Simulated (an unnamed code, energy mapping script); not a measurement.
# CrI2: exchange couplings from total energies, part 2 of 3

Aim: the exchange couplings of CrI2 from the energies of a few collinear orders, and the ordering temperature that they give.

PBE with U = 3.5 eV on Cr d, ortho-atomic projectors; plane waves, U on orthogonalised atomic orbitals unless named otherwise, collinear spin, no spin–orbit coupling.

So far. Step 4 (Parallel start in cell A (6 atoms)): The run ends ferromagnetic.

## (5) Order 2: compensated +−, cell A of 6 atoms

This order reverses 2 of the 2 neighbours at 3.95 Å, 2 of the 4 neighbours at 4.40 Å and 2 of the 4 neighbours at 7.11 Å, counted for an average magnetic atom.

Contents of input.yaml:

```yaml
crystal:
  lattice:
    - [-3.935452, 1.973483, 0.0]
    - [3.935452, 5.920449, 0.0]
    - [-0.462957, -1.973483, -7.313896]
  atoms:
    - { symbol: Cr, position: [0.5, 0.5, 0.0], spin: 3.0 }
    - { symbol: Cr, position: [0.0, 0.0, 0.0], spin: -3.0 }
    - { symbol: I, position: [0.4738245, 0.2498125, 0.223262] }
    - { symbol: I, position: [0.9738245, 0.7498125, 0.223262] }
    - { symbol: I, position: [0.5261755, 0.7501875, 0.776738] }
    - { symbol: I, position: [0.0261755, 0.2501875, 0.776738] }
magnetization:
  spin_polarized: true
kpoints:
  mp_grid: { grid: [6, 4, 4] }
hamiltonian:
  xc: pbe
  hubbard:
    sites:
      - { species: Cr, l: d, u_eff: 3.5 }
      - { site: 0, l: d, u_eff: 3.5, starting_ns: [{ spin: up, occupation_matrix: cr1_major }, { spin: down, occupation_matrix: cr1_minor }] }
      - { site: 1, l: d, u_eff: 3.5, starting_ns: [{ spin: up, occupation_matrix: cr1_minor }, { spin: down, occupation_matrix: cr1_major }] }
    projectors: ortho-atomic
    occupation_matrices:
      cr1_major:
        matrix:
          - [0.995, 0.001, 0.0, 0.0, 0.0]
          - [0.001, 0.99, 0.0, -0.004, 0.0]
          - [0.0, 0.0, 0.589, 0.0, 0.242]
          - [0.0, -0.004, 0.0, 0.992, 0.0]
          - [0.0, 0.0, 0.242, 0.0, 0.851]
      cr1_minor:
        matrix:
          - [0.03, -0.006, 0.0, 0.002, 0.0]
          - [-0.006, 0.043, 0.0, 0.012, 0.0]
          - [0.0, 0.0, 0.134, 0.0, -0.065]
          - [0.002, 0.012, 0.0, 0.043, 0.0]
          - [0.0, 0.0, -0.065, 0.0, 0.066]
scf:
  occupations: { method: fermi_dirac, width: 0.05 }
output:
  eigenvalues: true
  write_density: true
  write_potential: true
  elf: true
  volumetric_format: npy
```

On the command line:

```
dft run input.yaml --threads 4 --pin off --max-ram 8192MiB --backend cpu --events-out ev --progress --plain --runs-dir out
```

Numbers of over 12 decimals in the logs are rounded to 6 here.

Log:

```text
[...]
Crystal: 6 atoms, lattice volume = 227.215 Å³
Basis set: ecut = 420 eV, 4427 PW (Γ)
Bands: 62, of which v1, the nominal top of the filled ones, is band 48 counted from 1 (47 counted from 0)
Symmetry: 2 space group operations
[...]
k-points: 52 of 96
[...]
Starting moments: Σ|m| = 6 μB on 2 of 6 sites
Starting magnetic order: antiferromagnet; a translation exchanges its spin sublattices: spin-degenerate at every k-point
[...]
SCF iter   1: F=—  HF=-36806.474224 eV  |F-HF|=—  |Δ(HF+E_count)|=         —  Δρ=3.14e-2 (↑3.14e-2 ↓3.14e-2)  dr2=5.50e0  dr2_m=1.49e0  M=0.000 μB ∫|m|=8.705 μB  β_m=1.00  ethr=3.10e-3  ⟨swp⟩=6.5  Hψ=12901  notcnv=0  defer=128
[...]
SCF iter  13: F=-36806.752540 eV  HF=-36806.752540 eV  |F-HF|=2.91e-8  |Δ(HF+E_count)|=   3.81e-7  Δρ=1.11e-6 (↑1.11e-6 ↓1.11e-6)  dr2=1.33e-8  dr2_m=7.51e-10  M=0.000 μB ∫|m|=8.882 μB  ethr=1.04e-10  ⟨swp⟩=13.6  Hψ=13593  notcnv=0
SCF 1 converged in 13 iterations: F = -36806.752540 eV  dr2 = 1.33e-8
[...]
SCF converged after 13 iterations
Magnetization: 0.0000 μB (48.0000 up, 48.0000 down)
Absolute magnetization: 8.8815 μB (∫|ρ↑−ρ↓|, with the PAW one-centre terms)
[...]
Per-site moments (μB) at R_I (Å): [(3.751714, 1.132023), (-3.751714, 1.132023), (-0.00609798, 1.132023), (0.00609798, 1.132023), (-0.00609798, 1.132023), (0.00609798, 1.132023)]
Free energy (F): -36806.752540 eV
[...]
Internal energy: -36806.752540 eV  (E = F + TS)
E sigma→0 (E₀):  -36806.752540 eV
Entropy (-TS):   -0.000000 eV (-0.000 meV/atom)
Fermi energy:    5.546666 eV
[...]
--- Specified on-site occupations, and those of the state reported ---
  electrons in the specified blocks: 9.4660 specified, 9.4718 found
[...]
--- Band table (eV; the first three rows and the last of 104) ---
  k-point 0 ↑: bands = [... 44 lower, 4.1313, 4.2711, 4.3476, 4.7984, 6.8428, 8.3151, 8.8955, 9.1437, ... 10 higher]
  k-point 1 ↑: bands = [... 44 lower, 4.0660, 4.2564, 4.2958, 4.8068, 6.7863, 8.4995, 9.0486, 9.1711, ... 10 higher]
  k-point 2 ↑: bands = [... 44 lower, 4.0570, 4.2417, 4.2559, 4.8097, 6.7368, 8.6346, 9.0909, 9.1985, ... 10 higher]
  k-point 51 ↓: bands = [... 44 lower, 3.6547, 3.6779, 4.0839, 4.7623, 6.8297, 8.3338, 9.1587, 9.3153, ... 10 higher]
Occupation matrices written to <dir>
```

Run time: 20 s. Hardware: 4 threads of Arm Neoverse V1, shared host; peak memory 1.4 GiB; 80 s of CPU time.

Spin moment in the sphere by atom:

| atom | spin moment in the sphere (μB) |
| --- | --- |
| Cr1 | 3.75 |
| Cr2 | -3.75 |
| I3 | -0.01 |
| I4 | 0.01 |
| I5 | -0.01 |
| I6 | 0.01 |

The run ends antiferromagnetic, 6.61 meV a magnetic atom above the parallel order of its cell.

Spin density in the bc plane at fractional x = 0.000, with atoms of Cr and I within 0.2 Å of it.

Ten even steps from '0' (-5.0 e/Å³) to '9' (0.0 e/Å³), each cell a mean:
```
38999999999999999974
89999999999999999987
99999999999999999999
99999999999999999999
99999999999999999999
99999999999999999999
99999999999999999999
99999999999999999999
99999999999999999999
99999999999999999999
99999999999999999999
99999999999999999999
99999999999999999999
99999999999999999999
99999999999999999999
99999999999999999999
99999999999999999999
99999999999999999999
88999999999999999999
56899999999999999998
05899999999999999983
```
Columns run along b (7.1 Å), rows up along c (7.6 Å). Atoms in or near the plane, at fractional coordinates: Cr at (0.00, 0.00), I at (0.75, 0.22), I at (0.25, 0.78).

ELF in the bc plane at fractional x = 0.000, with atoms of Cr and I within 0.2 Å of it. It is the smooth field of the valence electrons, not physical close to the nuclei.

Ten even steps from '_' (0.00) to '@' (0.93), each cell a mean:
```
@@**::::++******++::____..........::**@@
++::::**##****####++..__________..::==**
..--**##**++++**##**::__________......::
::**##**--::--**##**::__________........
==##**==::----**##**..____________..__..
++####++----++####==__________________..
++######****####**::__________________..
==##%%%%##%%%%##==..__________________..
::**##%%%%%%**==..______________________
__::==**++==::..________________________
______....__________________..::----..__
________________________..==**######**--
::____________________..==##%%%%%%%%%%**
--____________________--##%%########%%##
--__________________..++####++==++**####
::__________________--####**::::--**##**
::........__________==####++::::--**##++
..........__________==####++====++##**::
====::....__________--####******##**--::
%%##==....__________::++**######**--::**
@@%%==..::::--::..____::==++++==::..++@@
```
Columns run along b (7.1 Å), rows up along c (7.6 Å). Atoms in or near the plane, at fractional coordinates: Cr at (0.00, 0.00), I at (0.75, 0.22), I at (0.25, 0.78).

## (6) Another try at this order

The input is changed once more, to see how this run answers a poor choice.

input.yaml, as its differences from that of step 5:

```diff
@@ -15,3 +15,3 @@
 kpoints:
-  mp_grid: { grid: [6, 4, 4] }
+  mp_grid: { grid: [6, 4, 4], kspacing: 0.3 }
 hamiltonian:
@@ -41,7 +41,4 @@
   occupations: { method: fermi_dirac, width: 0.05 }
+  max_iter: 75
 output:
   eigenvalues: true
-  write_density: true
-  write_potential: true
-  elf: true
-  volumetric_format: npy
```

Log:

```text
Error: invalid value for `kpoints.mp_grid.kspacing`: mutually exclusive with `grid` — set one or the other
```

The job ended after 0.06 s (4 threads; peak memory 0.076 GiB).

The program refused the input before any cycle.

The program's message: “Error: invalid value for `kpoints.mp_grid.kspacing`: mutually exclusive with `grid` — set one or the other”

The change that led to it: kpoints.mp_grid.kspacing = 0.3.

## (7) Order 3: parallel, cell B of 6 atoms

A new cell needs its own zero of energy.

This run holds the same structure in another cell (a 4.403 → 3.947 Å, b 7.109 → 7.590 Å, c 7.590 → 7.871 Å, α 104.5 → 93.5°, β 93.6 → 90.0°, γ 97.0 → 105.1°).

Contents of input.yaml:

```yaml
crystal:
  lattice:
    - [0.0, -3.946966, 0.0]
    - [0.462957, 1.973483, 7.313896]
    - [-7.870904, 0.0, 0.0]
  atoms:
    - { symbol: Cr, position: [0.5, 0.0, 0.5], spin: 3.0 }
    - { symbol: Cr, position: [0.0, 0.0, 0.0], spin: 3.0 }
    - { symbol: I, position: [0.888369, 0.776738, 0.612006] }
    - { symbol: I, position: [0.388369, 0.776738, 0.112006] }
    - { symbol: I, position: [0.611631, 0.223262, 0.887994] }
    - { symbol: I, position: [0.111631, 0.223262, 0.387994] }
magnetization:
  spin_polarized: true
kpoints:
  mp_grid: { grid: [7, 7, 4] }
hamiltonian:
  xc: pbe
  hubbard:
    sites:
      - { species: Cr, l: d, u_eff: 3.5 }
      - { site: 0, l: d, u_eff: 3.5, starting_ns: [{ spin: up, occupation_matrix: cr1_major }, { spin: down, occupation_matrix: cr1_minor }] }
      - { site: 1, l: d, u_eff: 3.5, starting_ns: [{ spin: up, occupation_matrix: cr1_major }, { spin: down, occupation_matrix: cr1_minor }] }
    projectors: ortho-atomic
    occupation_matrices:
      cr1_major:
        matrix:
          - [0.995, 0.001, 0.0, 0.0, 0.0]
          - [0.001, 0.99, 0.0, -0.004, 0.0]
          - [0.0, 0.0, 0.589, 0.0, 0.242]
          - [0.0, -0.004, 0.0, 0.992, 0.0]
          - [0.0, 0.0, 0.242, 0.0, 0.851]
      cr1_minor:
        matrix:
          - [0.03, -0.006, 0.0, 0.002, 0.0]
          - [-0.006, 0.043, 0.0, 0.012, 0.0]
          - [0.0, 0.0, 0.134, 0.0, -0.065]
          - [0.002, 0.012, 0.0, 0.043, 0.0]
          - [0.0, 0.0, -0.065, 0.0, 0.066]
scf:
  occupations: { method: fermi_dirac, width: 0.05 }
output:
  eigenvalues: true
```

Log:

```text
[...]
Crystal: 6 atoms, lattice volume = 227.215 Å³
Basis set: ecut = 420 eV, 4441 PW (Γ)
Bands: 62, of which v1, the nominal top of the filled ones, is band 48 counted from 1 (47 counted from 0)
Symmetry: 8 space group operations
[...]
k-points: 60 of 196
[...]
Starting moments: Σ|m| = 6 μB on 2 of 6 sites
[...]
k-point 0 ↑: bands = [... 44 lower, 3.2928, 3.3350, 3.7305, 4.1618, 4.2846, 4.3629, 4.6468, 5.0700, ... 10 higher]
  k-point 1 ↑: bands = [... 44 lower, 3.3125, 3.6043, 3.8432, 4.0568, 4.2230, 4.3581, 4.6147, 4.6448, ... 10 higher]
  k-point 2 ↑: bands = [... 44 lower, 3.7538, 3.7538, 3.9386, 3.9386, 4.0546, 4.0546, 4.5106, 4.5106, ... 10 higher]
  k-point 59 ↓: bands = [... 44 lower, 9.0181, 9.0403, 9.2522, 9.2944, 9.4983, 9.5494, 9.5866, 9.7794, ... 10 higher]
Occupation matrices written to <dir>
[key lines of the parts left out:]
SCF converged after 13 iterations
Magnetization: 8.0000 μB (52.0000 up, 44.0000 down)
Free energy (F): -36806.765492 eV
Fermi energy:    5.663634 eV
```

Elapsed: 40 s, on 4 threads; peak memory 1.6 GiB; 2.5 min of CPU time.

The run ends ferromagnetic. For each magnetic atom its energy differs from the parallel run of the first cell by 0.14 meV, an error that one common reference would have brought in.

## (8) Compensated +− start in cell B (6 atoms)

This order reverses 0 of the 2 neighbours at 3.95 Å, 4 of the 4 neighbours at 4.40 Å and 4 of the 4 neighbours at 7.11 Å, counted for an average magnetic atom.

input.yaml, as its differences from that of step 7:

```diff
@@ -7,3 +7,3 @@
     - { symbol: Cr, position: [0.5, 0.0, 0.5], spin: 3.0 }
-    - { symbol: Cr, position: [0.0, 0.0, 0.0], spin: 3.0 }
+    - { symbol: Cr, position: [0.0, 0.0, 0.0], spin: -3.0 }
     - { symbol: I, position: [0.888369, 0.776738, 0.612006] }
@@ -22,3 +22,3 @@
       - { site: 0, l: d, u_eff: 3.5, starting_ns: [{ spin: up, occupation_matrix: cr1_major }, { spin: down, occupation_matrix: cr1_minor }] }
-      - { site: 1, l: d, u_eff: 3.5, starting_ns: [{ spin: up, occupation_matrix: cr1_major }, { spin: down, occupation_matrix: cr1_minor }] }
+      - { site: 1, l: d, u_eff: 3.5, starting_ns: [{ spin: up, occupation_matrix: cr1_minor }, { spin: down, occupation_matrix: cr1_major }] }
     projectors: ortho-atomic
```

Log:

```text
[...]
Crystal: 6 atoms, lattice volume = 227.215 Å³
Basis set: ecut = 420 eV, 4441 PW (Γ)
Bands: 62, of which v1, the nominal top of the filled ones, is band 48 counted from 1 (47 counted from 0)
Symmetry: 4 space group operations
[...]
k-points: 60 of 196
[...]
Starting moments: Σ|m| = 6 μB on 2 of 6 sites
[...]
k-point 0 ↑: bands = [... 44 lower, 4.1300, 4.2707, 4.3480, 4.6551, 6.7992, 8.5812, 8.6620, 9.1431, ... 10 higher]
  k-point 1 ↑: bands = [... 44 lower, 4.0338, 4.2024, 4.2925, 4.4860, 6.8026, 8.5908, 9.0833, 9.1379, ... 10 higher]
  k-point 2 ↑: bands = [... 44 lower, 4.0214, 4.0258, 4.0438, 4.4998, 6.8060, 8.5916, 9.1326, 9.6842, ... 10 higher]
  k-point 59 ↓: bands = [... 44 lower, 3.6072, 3.6817, 4.2899, 4.5873, 6.6694, 8.8291, 9.2792, 9.4093, ... 10 higher]
Occupation matrices written to <dir>
[key lines of the parts left out:]
SCF converged after 13 iterations
Magnetization: 0.0000 μB (48.0000 up, 48.0000 down)
Free energy (F): -36806.772264 eV
Fermi energy:    5.515971 eV
```

Wall time 39 s (4 threads); peak memory 1.6 GiB.

The run ends antiferromagnetic, 3.39 meV a magnetic atom below the parallel order of its cell.

## (9) Run 5 (parallel; cell C, 9 atoms)

A new cell needs its own zero of energy.

Contents of input.yaml:

```yaml
crystal:
  lattice:
    - [-3.935452, 1.973483, 0.0]
    - [0.462957, 1.973483, 7.313896]
    - [3.935452, 9.867415, 0.0]
  atoms:
    - { symbol: Cr, position: [0.666666667, 0.0, 0.666666667], spin: 3.0 }
    - { symbol: Cr, position: [0.333333333, 0.0, 0.333333333], spin: 3.0 }
    - { symbol: Cr, position: [0.0, 0.0, 0.0], spin: 3.0 }
    - { symbol: I, position: [0.723887, 0.776738, 0.499875] }
    - { symbol: I, position: [0.390553667, 0.776738, 0.166541667] }
    - { symbol: I, position: [0.057220333, 0.776738, 0.833208333] }
    - { symbol: I, position: [0.609446333, 0.223262, 0.833458333] }
    - { symbol: I, position: [0.276113, 0.223262, 0.500125] }
    - { symbol: I, position: [0.942779667, 0.223262, 0.166791667] }
magnetization:
  spin_polarized: true
kpoints:
  mp_grid: { grid: [6, 4, 3] }
hamiltonian:
  xc: pbe
  hubbard:
    sites:
      - { species: Cr, l: d, u_eff: 3.5 }
      - { site: 0, l: d, u_eff: 3.5, starting_ns: [{ spin: up, occupation_matrix: cr1_major }, { spin: down, occupation_matrix: cr1_minor }] }
      - { site: 1, l: d, u_eff: 3.5, starting_ns: [{ spin: up, occupation_matrix: cr1_major }, { spin: down, occupation_matrix: cr1_minor }] }
      - { site: 2, l: d, u_eff: 3.5, starting_ns: [{ spin: up, occupation_matrix: cr1_major }, { spin: down, occupation_matrix: cr1_minor }] }
    projectors: ortho-atomic
    occupation_matrices:
      cr1_major:
        matrix:
          - [0.995, 0.001, 0.0, 0.0, 0.0]
          - [0.001, 0.99, 0.0, -0.004, 0.0]
          - [0.0, 0.0, 0.589, 0.0, 0.242]
          - [0.0, -0.004, 0.0, 0.992, 0.0]
          - [0.0, 0.0, 0.242, 0.0, 0.851]
      cr1_minor:
        matrix:
          - [0.03, -0.006, 0.0, 0.002, 0.0]
          - [-0.006, 0.043, 0.0, 0.012, 0.0]
          - [0.0, 0.0, 0.134, 0.0, -0.065]
          - [0.002, 0.012, 0.0, 0.043, 0.0]
          - [0.0, 0.0, -0.065, 0.0, 0.066]
scf:
  occupations: { method: fermi_dirac, width: 0.05 }
output:
  eigenvalues: true
```

Log:

```text
[...]
Crystal: 9 atoms, lattice volume = 340.822 Å³
Basis set: ecut = 420 eV, 6669 PW (Γ)
Bands: 92, of which v1, the nominal top of the filled ones, is band 72 counted from 1 (71 counted from 0)
Symmetry: 6 space group operations
[...]
k-points: 38 of 72
[...]
Starting moments: Σ|m| = 9 μB on 3 of 9 sites
[...]
k-point 0 ↑: bands = [... 68 lower, 3.4368, 3.4368, 3.9819, 3.9819, 4.1617, 4.2845, 4.3628, 4.9452, ... 16 higher]
  k-point 1 ↑: bands = [... 68 lower, 3.5903, 3.6567, 3.8776, 3.9716, 4.1487, 4.3234, 4.4080, 4.8445, ... 16 higher]
  k-point 2 ↑: bands = [... 68 lower, 3.3947, 3.5003, 3.8009, 3.9917, 4.0677, 4.2698, 4.3105, 4.8581, ... 16 higher]
  k-point 37 ↓: bands = [... 68 lower, 8.9929, 9.1161, 9.1340, 9.2754, 9.3732, 9.4503, 9.6379, 9.7284, ... 16 higher]
Occupation matrices written to <dir>
[key lines of the parts left out:]
SCF converged after 13 iterations
Magnetization: 12.0000 μB (78.0000 up, 66.0000 down)
Free energy (F): -55210.148647 eV
Fermi energy:    5.652762 eV
```

It took 52 s on 4 threads; peak memory 2.2 GiB; 3.4 min of CPU time.

The run ends ferromagnetic. For each magnetic atom its energy differs from the parallel run of the first cell by 0.00 meV, an error that one common reference would have brought in.

## (10) Run 6 (uncompensated ++−; cell C, 9 atoms)

This order reverses 1.33 of the 2 neighbours at 3.95 Å, 1.33 of the 4 neighbours at 4.40 Å and 2.67 of the 4 neighbours at 7.11 Å, counted for an average magnetic atom.

input.yaml, as its differences from that of step 9:

```diff
@@ -8,3 +8,3 @@
     - { symbol: Cr, position: [0.333333333, 0.0, 0.333333333], spin: 3.0 }
-    - { symbol: Cr, position: [0.0, 0.0, 0.0], spin: 3.0 }
+    - { symbol: Cr, position: [0.0, 0.0, 0.0], spin: -3.0 }
     - { symbol: I, position: [0.723887, 0.776738, 0.499875] }
@@ -26,3 +26,3 @@
       - { site: 1, l: d, u_eff: 3.5, starting_ns: [{ spin: up, occupation_matrix: cr1_major }, { spin: down, occupation_matrix: cr1_minor }] }
-      - { site: 2, l: d, u_eff: 3.5, starting_ns: [{ spin: up, occupation_matrix: cr1_major }, { spin: down, occupation_matrix: cr1_minor }] }
+      - { site: 2, l: d, u_eff: 3.5, starting_ns: [{ spin: up, occupation_matrix: cr1_minor }, { spin: down, occupation_matrix: cr1_major }] }
     projectors: ortho-atomic
```

Log:

```text
[...]
Crystal: 9 atoms, lattice volume = 340.822 Å³
Basis set: ecut = 420 eV, 6669 PW (Γ)
Bands: 92, of which v1, the nominal top of the filled ones, is band 72 counted from 1 (71 counted from 0)
Symmetry: 2 space group operations
[...]
k-points: 38 of 72
[...]
Starting moments: Σ|m| = 9 μB on 3 of 9 sites
[...]
k-point 0 ↑: bands = [... 68 lower, 4.0919, 4.1413, 4.2747, 4.3524, 4.8862, 4.9385, 6.6064, 6.7765, ... 16 higher]
  k-point 1 ↑: bands = [... 68 lower, 3.9474, 4.1252, 4.1580, 4.3974, 4.8629, 4.9110, 6.5050, 6.7092, ... 16 higher]
  k-point 2 ↑: bands = [... 68 lower, 4.0511, 4.0933, 4.2600, 4.2995, 4.8787, 4.9111, 6.4634, 6.7391, ... 16 higher]
  k-point 37 ↓: bands = [... 68 lower, 3.8997, 4.6913, 6.6047, 8.6061, 9.0230, 9.0534, 9.1316, 9.2507, ... 16 higher]
Occupation matrices written to <dir>
[key lines of the parts left out:]
SCF converged after 14 iterations
Magnetization: 4.0000 μB (74.0000 up, 70.0000 down)
Free energy (F): -55210.141000 eV
Fermi energy:    5.611196 eV
```

Wall time 67 s (4 threads); peak memory 2.4 GiB; 4.4 min of CPU time.

The run ends ferrimagnetic, 2.55 meV a magnetic atom above the parallel order of its cell.

(Part 2 of 3 ends here.)

[Logs and program files are shortened in this print: banners, set-up blocks, solver, clock and traceback lines can be left out without a mark of their own.]

[Logs are printed without paths, hosts, clocks, repeated set-up lines and the standing remarks that a program may print on its own settings, such as how far it seeks lower states.]

[Hosts, paths, dates, database ids (printed as entryN), source tags and the programs' standing remarks are cut or masked in the printed files.]

[Where a cell is said to come from a database of computed structures, the database is the Materials Project.]
